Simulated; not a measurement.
# Charge state +1 of Ga_Al (site 2) in Al3GaN4 (Pm)

One charge state (+1) of a antisite in Al3GaN4 (Pm), run in a cell of 96 host atoms with 1 Al taken out and 1 Ga put in.

Method: plane-wave PAW DFT, PBEsol; relaxation and single points of a defect supercell at fixed charge in a uniform background.

## Step 1: Set-up

The cell holds 96 atoms: 35 Al, 13 Ga and 48 N. Cell: a = 10.087 Å, b = 9.390 Å, c = 10.836 Å, α = 90.0°, β = 90.0°, γ = 90.0°. It derives from Al3GaN4 (space group Pm). Nearest the centre at fractional (0.501, 0.667, 0.666): Ga91 at 0.00 Å, N93 at 1.90 Å, N78 at 1.90 Å, N94 at 1.90 Å, N48 at 1.91 Å, Al89 at 3.10 Å, Al73 at 3.10 Å, Ga92 at 3.10 Å. The cell carries charge +1.

Known beforehand: the electronic dielectric constant, (4.99, 4.79, 4.80), and the static one, (9.98, 8.63, 8.67), computed on the host (DFPT, PBEsol).

The cell's shortest repeat is 9.4 Å.

Spin is on, and the cell's moment is fixed at 1 μB.

## Step 2: Relaxation, PBEsol

Random displacements of about 0.05 Å break the site symmetry at the start, so that the relaxation can reach a distorted minimum if there is one. Forces are taken at one point at (¼, ¼, ¼). The cell holds 1 electron fewer than the neutral one, with a uniform background that keeps it neutral on the whole. The electron count is odd, so at least one spin is unpaired; this run locks the moment at 1 μB.

qp1_M1.relax/input.yaml

```yaml
crystal:
  lattice:
    - [10.08692036, 0.0, 0.00025278]
    - [0.0, 9.39015678, 0.0]
    - [-0.00644816, 0.0, 10.83601904]
  atoms:
    - { symbol: Al, position: [0.25011429, 0.16666667, 0.08366547] }
    - { symbol: Al, position: [0.00045975, 0.16666667, 0.41740262] }
    - { symbol: Al, position: [0.00054363, 0.0, 0.16584607] }
    - { symbol: Ga, position: [0.24970976, 0.0, 0.33310101] }
    - { symbol: "N", position: [0.05558729, 0.0, 0.33316331] }
    - { symbol: "N", position: [0.06122767, 0.16666667, 0.08357752] }
    - { symbol: "N", position: [0.31256195, 0.16666667, 0.42009678] }
    - { symbol: "N", position: [0.31159516, 0.0, 0.16314772] }
    - { symbol: Al, position: [0.25011429, 0.16666667, 0.58366547] }
    - { symbol: Al, position: [0.00045975, 0.16666667, 0.91740262] }
    - { symbol: Al, position: [0.00054363, 0.0, 0.66584607] }
    - { symbol: Ga, position: [0.24970976, 0.0, 0.83310101] }
    - { symbol: "N", position: [0.05558729, 0.0, 0.83316331] }
    - { symbol: "N", position: [0.06122767, 0.16666667, 0.58357752] }
    - { symbol: "N", position: [0.31256195, 0.16666667, 0.92009678] }
    - { symbol: "N", position: [0.31159516, 0.0, 0.66314772] }
    - { symbol: Al, position: [0.25011429, 0.5, 0.08366547] }
    - { symbol: Al, position: [0.00045975, 0.5, 0.41740262] }
    - { symbol: Al, position: [0.00054363, 0.33333333, 0.16584607] }
    - { symbol: Ga, position: [0.24970976, 0.33333333, 0.33310101] }
    - { symbol: "N", position: [0.05558729, 0.33333333, 0.33316331] }
    - { symbol: "N", position: [0.06122767, 0.5, 0.08357752] }
    - { symbol: "N", position: [0.31256195, 0.5, 0.42009678] }
    - { symbol: "N", position: [0.31159516, 0.33333333, 0.16314772] }
    - { symbol: Al, position: [0.25011429, 0.5, 0.58366547] }
    - { symbol: Al, position: [0.00045975, 0.5, 0.91740262] }
    - { symbol: Al, position: [0.00054363, 0.33333333, 0.66584607] }
    - { symbol: Ga, position: [0.24970976, 0.33333333, 0.83310101] }
    - { symbol: "N", position: [0.05558729, 0.33333333, 0.83316331] }
    - { symbol: "N", position: [0.06122767, 0.5, 0.58357752] }
    - { symbol: "N", position: [0.31256195, 0.5, 0.92009678] }
    - { symbol: "N", position: [0.31159516, 0.33333333, 0.66314772] }
    - { symbol: Al, position: [0.25011429, 0.83333333, 0.08366547] }
    - { symbol: Al, position: [0.00045975, 0.83333333, 0.41740262] }
    - { symbol: Al, position: [0.00054363, 0.66666667, 0.16584607] }
    - { symbol: Ga, position: [0.24970976, 0.66666667, 0.33310101] }
    - { symbol: "N", position: [0.05558729, 0.66666667, 0.33316331] }
    - { symbol: "N", position: [0.06122767, 0.83333333, 0.08357752] }
    - { symbol: "N", position: [0.31256195, 0.83333333, 0.42009678] }
    - { symbol: "N", position: [0.31159516, 0.66666667, 0.16314772] }
    - { symbol: Al, position: [0.25011429, 0.83333333, 0.58366547] }
    - { symbol: Al, position: [0.00045975, 0.83333333, 0.91740262] }
    - { symbol: Al, position: [0.00054363, 0.66666667, 0.66584607] }
    - { symbol: Ga, position: [0.24970976, 0.66666667, 0.83310101] }
    - { symbol: "N", position: [0.05558729, 0.66666667, 0.83316331] }
    - { symbol: "N", position: [0.06122767, 0.83333333, 0.58357752] }
    - { symbol: "N", position: [0.31256195, 0.83333333, 0.92009678] }
    - { symbol: "N", position: [0.31159516, 0.66666667, 0.66314772] }
    - { symbol: Al, position: [0.75011429, 0.16666667, 0.08366547] }
    - { symbol: Al, position: [0.50045975, 0.16666667, 0.41740262] }
    - { symbol: Al, position: [0.50054363, 0.0, 0.16584607] }
    - { symbol: Ga, position: [0.74970976, 0.0, 0.33310101] }
    - { symbol: "N", position: [0.55558729, 0.0, 0.33316331] }
    - { symbol: "N", position: [0.56122767, 0.16666667, 0.08357752] }
    - { symbol: "N", position: [0.81256195, 0.16666667, 0.42009678] }
    - { symbol: "N", position: [0.81159516, 0.0, 0.16314772] }
    - { symbol: Al, position: [0.75011429, 0.16666667, 0.58366547] }
    - { symbol: Al, position: [0.50045975, 0.16666667, 0.91740262] }
    - { symbol: Al, position: [0.50054363, 0.0, 0.66584607] }
    - { symbol: Ga, position: [0.74970976, 0.0, 0.83310101] }
    - { symbol: "N", position: [0.55558729, 0.0, 0.83316331] }
    - { symbol: "N", position: [0.56122767, 0.16666667, 0.58357752] }
    - { symbol: "N", position: [0.81256195, 0.16666667, 0.92009678] }
    - { symbol: "N", position: [0.81159516, 0.0, 0.66314772] }
    - { symbol: Al, position: [0.75011429, 0.5, 0.08366547] }
    - { symbol: Al, position: [0.50045975, 0.5, 0.41740262] }
    - { symbol: Al, position: [0.50054363, 0.33333333, 0.16584607] }
    - { symbol: Ga, position: [0.74970976, 0.33333333, 0.33310101] }
    - { symbol: "N", position: [0.55558729, 0.33333333, 0.33316331] }
    - { symbol: "N", position: [0.56122767, 0.5, 0.08357752] }
    - { symbol: "N", position: [0.81256195, 0.5, 0.42009678] }
    - { symbol: "N", position: [0.81159516, 0.33333333, 0.16314772] }
    - { symbol: Al, position: [0.75011429, 0.5, 0.58366547] }
    - { symbol: Al, position: [0.50045975, 0.5, 0.91740262] }
    - { symbol: Al, position: [0.50054363, 0.33333333, 0.66584607] }
    - { symbol: Ga, position: [0.74970976, 0.33333333, 0.83310101] }
    - { symbol: "N", position: [0.55558729, 0.33333333, 0.83316331] }
    - { symbol: "N", position: [0.56122767, 0.5, 0.58357752] }
    - { symbol: "N", position: [0.81256195, 0.5, 0.92009678] }
    - { symbol: "N", position: [0.81159516, 0.33333333, 0.66314772] }
    - { symbol: Al, position: [0.75011429, 0.83333333, 0.08366547] }
    - { symbol: Al, position: [0.50045975, 0.83333333, 0.41740262] }
    - { symbol: Al, position: [0.50054363, 0.66666667, 0.16584607] }
    - { symbol: Ga, position: [0.74970976, 0.66666667, 0.33310101] }
    - { symbol: "N", position: [0.55558729, 0.66666667, 0.33316331] }
    - { symbol: "N", position: [0.56122767, 0.83333333, 0.08357752] }
    - { symbol: "N", position: [0.81256195, 0.83333333, 0.42009678] }
    - { symbol: "N", position: [0.81159516, 0.66666667, 0.16314772] }
    - { symbol: Al, position: [0.75011429, 0.83333333, 0.58366547] }
    - { symbol: Al, position: [0.50045975, 0.83333333, 0.91740262] }
    - { symbol: Ga, position: [0.50054363, 0.66666667, 0.66584607] }
    - { symbol: Ga, position: [0.74970976, 0.66666667, 0.83310101] }
    - { symbol: "N", position: [0.55558729, 0.66666667, 0.83316331] }
    - { symbol: "N", position: [0.56122767, 0.83333333, 0.58357752] }
    - { symbol: "N", position: [0.81256195, 0.83333333, 0.92009678] }
    - { symbol: "N", position: [0.81159516, 0.66666667, 0.66314772] }
  host:
    repeats: [2, 3, 2]
    atoms:
      - { symbol: Al, position: [0.50022857, 0.5, 0.16733093] }
      - { symbol: Al, position: [0.00091951, 0.5, 0.83480524] }
      # ... 6 more atoms of the perfect host
total_charge: 1
basis:
  ecutwfc: 420
  xc_grid: 2
hamiltonian:
  xc: pbesol
kpoints:
  mp_grid: { grid: [1, 1, 1], shift: [0.25, 0.25, 0.25] }
magnetization:
  spin_polarized: true
  initial_magnetization: 1
  spin_locking: { lock_magnetization: hard }
scf:
  occupations: { method: fixed }
  max_iter: 100
output:
  forces: true
  charged_corrections:
    epsilon: [4.99, 4.79, 4.8]
    static_epsilon: [9.98, 8.63, 8.67]
    defect_position: [0.500544, 0.666667, 0.665846]
relax:
  f_tol: 0.02
  max_steps: 80
  random_displacement: { amplitude: 0.05, seed: 3521 }
checkpoint:
  write: "../qp1_M1.relax.run"
  compress: false
  write_wavefunctions: true
  write_every: 100000
```

The run is started by

```sh
$ dft run input.yaml --threads 4 --pin off --max-ram 7536MiB --backend cpu --events-out ev --progress --plain --runs-dir out
```

Numbers of over 12 decimals in the logs are rounded to 6 here.

The log of the run:

```text
[... repeated set-up lines and file paths are left out, and long positions are rounded to six places ...]
Engine: dft, aarch64-unknown-linux-gnu
Pseudopotentials: kind: paw
Pseudopotential: Al, paw, valence charge 3, recommended cutoff 420 eV (normal), Al.paw
Pseudopotential: Ga, paw, valence charge 13, recommended cutoff 420 eV (normal), Ga.paw
Pseudopotential: N, paw, valence charge 5, recommended cutoff 420 eV (normal), N.paw
Functional definition: PBEsol
  exchange = pbesol_x
  correlation = pbesol_c
Crystal: 96 atoms, lattice volume = 1026.364 Å³
Basis set: ecut = 420 eV, 20007 PW (Γ), exchange–correlation on 144×128×150 points (8 copies of the dense FFT grid, shifted against one another)
Bands: 353, of which v1, the nominal top of the filled ones, is band 257 counted from 1 (256 counted from 0)
Symmetry: 1 space group operations
k-points: 1
Non-local potential: Al, projectors of the file, l = 0: 2, l = 1: 2, l = 2: 1
Non-local potential: Ga, projectors of the file, l = 0: 2, l = 1: 2, l = 2: 3, l = 3: 1
Non-local potential: N, projectors of the file, l = 0: 2, l = 1: 2, l = 2: 1
PAW form: soft (Blöchl's): semilocal exchange-correlation on the pseudo side does not see the compensation charge
PAW frozen core: Al, regenerated for the run's functional, and the local potential with it (the file was generated under x = pbe(κ = 0.804, μ = 0.219515), c = pbe(β = 0.066725))
PAW frozen core: Ga, regenerated for the run's functional, and the local potential with it (the file was generated under x = pbe(κ = 0.804, μ = 0.219515), c = pbe(β = 0.066725))
PAW frozen core: N, regenerated for the run's functional, and the local potential with it (the file was generated under x = pbe(κ = 0.804, μ = 0.219515), c = pbe(β = 0.066725))
PAW one-centre angular grid: Al, 110 points (default); XC on 64 Gauss nodes
PAW one-centre angular grid: Ga, 590 points (default); XC on 64 Gauss nodes
PAW one-centre angular grid: N, 110 points (default); XC on 64 Gauss nodes
Initial density: superposition of atomic densities (chi_scale 0.1, normalization cell, long waves kept (reshape's long-wave potential 0.21 eV rms))
Starting moments: Σ|m| = 1 μB on 96 of 96 sites
Initial wavefunctions: pseudopotential atomic-orbital guess
Functional: x = pbesol(κ = 0.804, μ = 0.123457), c = pbesol(β = 0.046)
SCF iter   1: F=—  HF=-85365.489443 eV  |F-HF|=—  |Δ(HF+E_count)|=         —  Δρ=6.27e-2 (↑6.27e-2 ↓6.23e-2)  dr2=1.76e2  dr2_m=4.51e-2  M=1.000 μB ∫|m|=1.014 μB  β_m=0.30  ethr=3.10e-3  ⟨swp⟩=4.0  Hψ=2116  notcnv=0  defer=188
preconditioner: auto → Resta (q_TF=auto, 2.430 Å⁻¹)  ε∞=3.7  [insulator: Δε(μ)=0.113 eV  Ē_g=15.976 eV  n_scr=252 (ndim 8)  ℏωp=26.3 eV  f_vac=0.000  ε∞_Penn≈3.7]
spin=Collinear: Resta preconditioning applied to the charge; magnetization (m = ρ↑ − ρ↓) channel mixes plain (no charge-response kernel on spin).
SCF iter   2: F=—  HF=-85325.248232 eV  |F-HF|=—  |Δ(HF+E_count)|=    4.02e1  Δρ=3.31e-2 (↑3.31e-2 ↓3.29e-2)  dr2=4.71e1  dr2_m=9.37e-3  M=1.000 μB ∫|m|=1.023 μB  β_m=0.44  ethr=3.10e-3  ⟨swp⟩=2.0  Hψ=1242  notcnv=0  defer=188
SCF iter   3: F=—  HF=-85311.237513 eV  |F-HF|=—  |Δ(HF+E_count)|=    1.40e1  Δρ=1.26e-2 (↑1.25e-2 ↓1.26e-2)  dr2=4.05e0  dr2_m=2.46e-3  M=1.000 μB ∫|m|=1.067 μB  β_m=0.67  ethr=3.10e-3  ⟨swp⟩=2.5  Hψ=1045  notcnv=0  defer=188
SCF iter   4: F=—  HF=-85310.303092 eV  |F-HF|=—  |Δ(HF+E_count)|=   9.34e-1  Δρ=3.93e-3 (↑2.81e-3 ↓3.93e-3)  dr2=5.18e-1  dr2_m=7.96e-3  M=1.000 μB ∫|m|=1.120 μB  β_m=0.59  ethr=7.89e-4  ⟨swp⟩=3.0  Hψ=1232  notcnv=0  defer=188
SCF iter   5: F=—  HF=-85310.227665 eV  |F-HF|=—  |Δ(HF+E_count)|=   7.54e-2  Δρ=1.32e-3 (↑1.13e-3 ↓1.32e-3)  dr2=3.69e-2  dr2_m=1.00e-3  M=1.000 μB ∫|m|=1.119 μB  β_m=0.79  ethr=1.01e-4  ⟨swp⟩=3.0  Hψ=955  notcnv=0  defer=189
SCF iter   6: F=—  HF=-85310.245501 eV  |F-HF|=—  |Δ(HF+E_count)|=   1.78e-2  Δρ=1.13e-3 (↑5.73e-4 ↓1.13e-3)  dr2=4.35e-2  dr2_m=1.34e-3  M=1.000 μB ∫|m|=1.126 μB  β_m=0.67  ethr=7.19e-6  ⟨swp⟩=3.0  Hψ=1016  notcnv=0  defer=189
SCF iter   7: F=—  HF=-85310.240452 eV  |F-HF|=—  |Δ(HF+E_count)|=   5.05e-3  Δρ=3.79e-4 (↑1.84e-4 ↓3.79e-4)  dr2=3.49e-3  dr2_m=2.14e-4  M=1.000 μB ∫|m|=1.126 μB  β_m=0.63  ethr=7.19e-6  ⟨swp⟩=3.0  Hψ=817  notcnv=0  defer=189
SCF iter   8: F=—  HF=-85310.240535 eV  |F-HF|=—  |Δ(HF+E_count)|=   8.26e-5  Δρ=1.98e-4 (↑8.95e-5 ↓1.98e-4)  dr2=9.75e-4  dr2_m=5.23e-5  M=1.000 μB ∫|m|=1.127 μB  β_m=0.54  ethr=6.80e-7  ⟨swp⟩=3.0  Hψ=1204  notcnv=0  defer=189
SCF iter   9: F=—  HF=-85310.240468 eV  |F-HF|=—  |Δ(HF+E_count)|=   6.64e-5  Δρ=4.46e-5 (↑3.91e-5 ↓4.46e-5)  dr2=5.71e-5  dr2_m=1.60e-6  M=1.000 μB ∫|m|=1.127 μB  β_m=0.73  ethr=1.90e-7  ⟨swp⟩=2.0  Hψ=657  notcnv=0  defer=189
SCF iter  10: F=—  HF=-85310.240513 eV  |F-HF|=—  |Δ(HF+E_count)|=   4.44e-5  Δρ=2.73e-5 (↑2.40e-5 ↓2.73e-5)  dr2=2.80e-5  dr2_m=1.75e-7  M=1.000 μB ∫|m|=1.127 μB  β_m=0.64  ethr=1.95e-9  ⟨swp⟩=3.0  Hψ=1740  notcnv=0
SCF iter  11: F=—  HF=-85310.240511 eV  |F-HF|=—  |Δ(HF+E_count)|=   1.98e-6  Δρ=1.08e-5 (↑7.72e-6 ↓1.08e-5)  dr2=3.15e-6  dr2_m=1.27e-7  M=1.000 μB ∫|m|=1.127 μB  β_m=0.59  ethr=1.95e-9  ⟨swp⟩=2.0  Hψ=1748  notcnv=0
[...]
relax step   2: F+E_penalty+E_count = -85311.99094830 eV  Δ(F+E_penalty+E_count) = -1.750e0 eV  max|allowed force component| = 1.141e0 eV/Å  Δτ_max = 0.0462 Å  (7 SCF iters, dr2 threshold 1.00e-4 eV, accepted)
relax step   3: F+E_penalty+E_count = -85312.76105331 eV  Δ(F+E_penalty+E_count) = -7.701e-1 eV  max|allowed force component| = 4.554e-2 eV/Å  Δτ_max = 0.0487 Å  (7 SCF iters, dr2 threshold 8.13e-5 eV, accepted)
relax step   4: F+E_penalty+E_count = -85312.76105466 eV  Δ(F+E_penalty+E_count) = -1.353e-6 eV  max|allowed force component| = 4.542e-2 eV/Å  Δτ_max = 0.0000 Å  (5 SCF iters, accepted)
relax step   5: F+E_penalty+E_count = -85312.69280150 eV  Δ(F+E_penalty+E_count) = +6.825e-2 eV  max|allowed force component| = 3.214e-1 eV/Å  Δτ_max = 0.0209 Å  (9 SCF iters, rejected (line search))
relax step   6: F+E_penalty+E_count = -85312.76386982 eV  Δ(F+E_penalty+E_count) = -2.815e-3 eV  max|allowed force component| = 2.094e-2 eV/Å  Δτ_max = 0.0049 Å  (10 SCF iters, accepted)
[...]
relax step   7: F+E_penalty+E_count = -85312.76437931 eV  Δ(F+E_penalty+E_count) = -5.095e-4 eV  max|allowed force component| = 1.236e-2 eV/Å  Δτ_max = 0.0017 Å  (8 SCF iters, accepted)
NSCF: frozen V_eff on 1 k-points
the band table was solved once a step of the walk had ended and its energy, with any forces and stress, was formed, with the checks that follow a solve (3302 applications of the Hamiltonian). They found nothing against the state; [...]
SCF converged after 8 iterations
Stability checked in part: among states of this total moment the steps that led to this state did not find it unstable. No probe was made; neither looks for a lower state of another moment (fixed_total_moment; see scf.lower_state_search)
Magnetization: 1.0000 μB (257.0000 up, 256.0000 down)
Absolute magnetization: 1.1310 μB (∫|ρ↑−ρ↓|, with the PAW one-centre terms)
Spin contamination: 0.0003 ħ² per cell (⟨S²⟩ above its minimum at these occupations)
Per-site moments (μB) at R_I (Å): [(0.000256758, 0.776290), (0.000182469, 0.781230), (9.247799690935959e-5, 0.782116), [... 93 left out ...]
Free energy (F): -85312.764379 eV
Harris-Foulkes:  -85312.764379 eV  (|F-HF|=5.40e-9)
Internal energy: -85312.764379 eV  (E = F + TS)
E sigma→0 (E₀):  -85312.764379 eV
Fermi energy:    7.581945 (↑ 7.565249, ↓ 7.581945) eV
--- Per-component energies (eV) ---
  E_band       = 235.906616
  E_kinetic    = 8747.090533
  E_local      = -40151.947446  (includes V_loc(G=0)·N_el)
  E_nonlocal   = 8128.912597
  E_hartree    = 17749.043136
  E_xc         = -5173.564261
  E_vxc        = -5487.908897  (∫ρ·V_xc dr)
  E_paw        = -47208.376276  (= ΣΔE_a)
  E_vpaw       = -6498.331120  (= ΣTr[D̂ρ^β])
  E_aug_tail   = 0.003464  (compensation charges beyond the density's cutoff)
  E_ewald      = -27417.163448
  E_core_change = 13.237321  (= ΣΔE_core)
  E_smearing   = -0.000000  (= −TS)
  E_closure    = -0.000000  (closes the sum)
  E_deformation_potential = 17.440917  (in the stress; not in F)
  Σ components = -85312.764379   (vs F -85312.764379, Δ=0.00e0)
--- Forces (eV/Å), atoms counted from 1 ---
  atom   1  Al    -0.01099133     0.00554694    -0.00055002
  atom   2  Al     0.00702403    -0.00587146     0.00301915
  [... 22 atoms left out ...]
  atom  25  Al    -0.00967871     0.00520725     0.00479099
  [... 15 atoms left out ...]
  atom  41  Al    -0.01214305     0.00320941     0.00524888
  [... 6 atoms left out ...]
  atom  48  N      0.00817937     0.00025545    -0.00479734
  [... 24 atoms left out ...]
  atom  73  Al    -0.00580778     0.00317821     0.00396866
  [... 4 atoms left out ...]
  atom  78  N      0.00905309    -0.00083492    -0.00564549
  [... 10 atoms left out ...]
  atom  89  Al    -0.00402968     0.00481971     0.00168237
  [... 1 atom left out ...]
  atom  91  Ga    -0.00683504    -0.00339658     0.00174738
  atom  92  Ga    -0.00542665     0.00186412     0.00182599
  atom  93  N      0.00878756     0.00569389     0.00249812
  atom  94  N      0.00788586     0.00219035    -0.00207489
  [... 2 atoms left out ...]
  max |Σ_I F_I| component: 2.67e-4 eV/Å
--- Charged-cell corrections in eV (Makov–Payne, q = +1.000 e, ε = [9.980, 8.630, 8.670]) ---
  F (periodic)     = -85312.764379  (uncorrected; the corrections below are reported, never added to it)
  E_corr1          = +0.221687  (monopole, q²α_M/2ε̄L, of the cell on which ε is isotropic)
  F Makov-Payne    = -85312.542693  (F + E_corr1; no measured alignment; for a localised charge, not one spread in a band: unchecked)
  no potential alignment in this run, which stands beside a crystal: run the host's input off dft write-host-input, and read the two finished runs by dft place-levels (neither reads a slab, a wire or a sheet, whose cell leaves a vacuum)
--- Band table (eV) ---
  k-point 0 ↑: bands = ["-7.4728", "-7.1479", "-7.0946", "-7.0424", [... 345 left out ...] "17.4829", "17.4957", "17.5454", "17.5647"]
  k-point 0 ↓: bands = ["-7.4509", "-7.1247", "-7.0707", "-7.0194", [... 345 left out ...] "17.4912", "17.5043", "17.5535", "17.5734"]
--- Relaxed structure (7 steps of the walk, 6 accepted, 0 SCFs on fresh bases) ---
  F+E_penalty+E_count = -85312.76437931 eV   max|allowed force component| = 1.236e-2 eV/Å
  atoms:
    - { symbol: Al, position: [0.249816, 0.167275, 0.083955] }
    - { symbol: Al, position: [0.000578, 0.167103, 0.417893] }
    [... 22 atoms left out ...]
    - { symbol: Al, position: [0.248649, 0.499821, 0.583579] }
    [... 15 atoms left out ...]
    - { symbol: Al, position: [0.248821, 0.834793, 0.583586] }
    [... 6 atoms left out ...]
    - { symbol: N, position: [0.306051, 0.666930, 0.663864] }
    [... 24 atoms left out ...]
    - { symbol: Al, position: [0.750805, 0.500444, 0.583690] }
    [... 4 atoms left out ...]
    - { symbol: N, position: [0.562463, 0.496604, 0.582150] }
    [... 10 atoms left out ...]
    - { symbol: Al, position: [0.750845, 0.834399, 0.583724] }
    [... 1 atom left out ...]
    - { symbol: Ga, position: [0.499590, 0.667056, 0.666264] }
    - { symbol: Ga, position: [0.750329, 0.667437, 0.833440] }
    - { symbol: N, position: [0.557040, 0.666974, 0.837355] }
    - { symbol: N, position: [0.562484, 0.837263, 0.582180] }
    [... 2 atoms left out ...]
```

Wall time 5.9 min (4 threads of Arm Neoverse V1, shared host); peak memory 3.9 GiB; 23 min of CPU time.

Relaxation path:

```
step  energy less that of the first step (eV)  largest force component (eV/Å)
   1                                   0.0000                          2.2428
   2                                  -1.7504                          1.1407
   3                                  -2.5205                          0.0455
   4                                  -2.5205                          0.0454
   5                                  -2.4523                          0.3214
   6                                  -2.5234                          0.0209
   7                                  -2.5239                          0.0124
```

Relaxation step 5 was tried and not accepted.

The atoms that moved most (Å, from the sites as typed, ahead of the random displacement, the mean shift of all atoms taken out):

```
atom      dx      dy      dz  length
 N48  -0.054  -0.001   0.003   0.054
 N93   0.016  -0.001   0.041   0.044
 N78   0.014  -0.036  -0.020   0.043
 N94   0.014   0.033  -0.019   0.041
Al41  -0.011   0.010  -0.005   0.016
Al25  -0.013  -0.006  -0.005   0.015
Ga44  -0.013   0.002   0.006   0.015
Al90   0.001   0.006   0.010   0.012
```

The largest force component ends at 0.0124 eV/Å, within the tolerance of 0.02 eV/Å. The energy fell by 2.52 eV, counted from the randomly displaced start.

Neighbours of Ga91 at the end:

```
atom  distance (Å)
 N93         1.942
 N94         1.946
 N78         1.948
 N48         1.952
Al73         3.110
Ga92         3.110
Al25         3.110
Al41         3.111
Al89         3.114
Ga44         3.121
Al82         3.122
Al66         3.123
Al75         3.136
Al59         3.137
 N96         3.145
Al74         3.154
```

[end of part 1 of 2]

[Logs are printed without paths, hosts, clocks, repeated set-up lines and the standing remarks that a program may print on its own settings, such as how far it seeks lower states.]

[Hosts, paths, dates, database ids (printed as entryN), source tags and the programs' standing remarks are cut or masked in the printed files.]

[A defect's name tells the site on which it was built; relaxed atoms can leave that site.]

[For some hosts the program warned that the k-mesh of the response run may be too coarse for force constants and the static dielectric constant; such warnings are not shown here.]
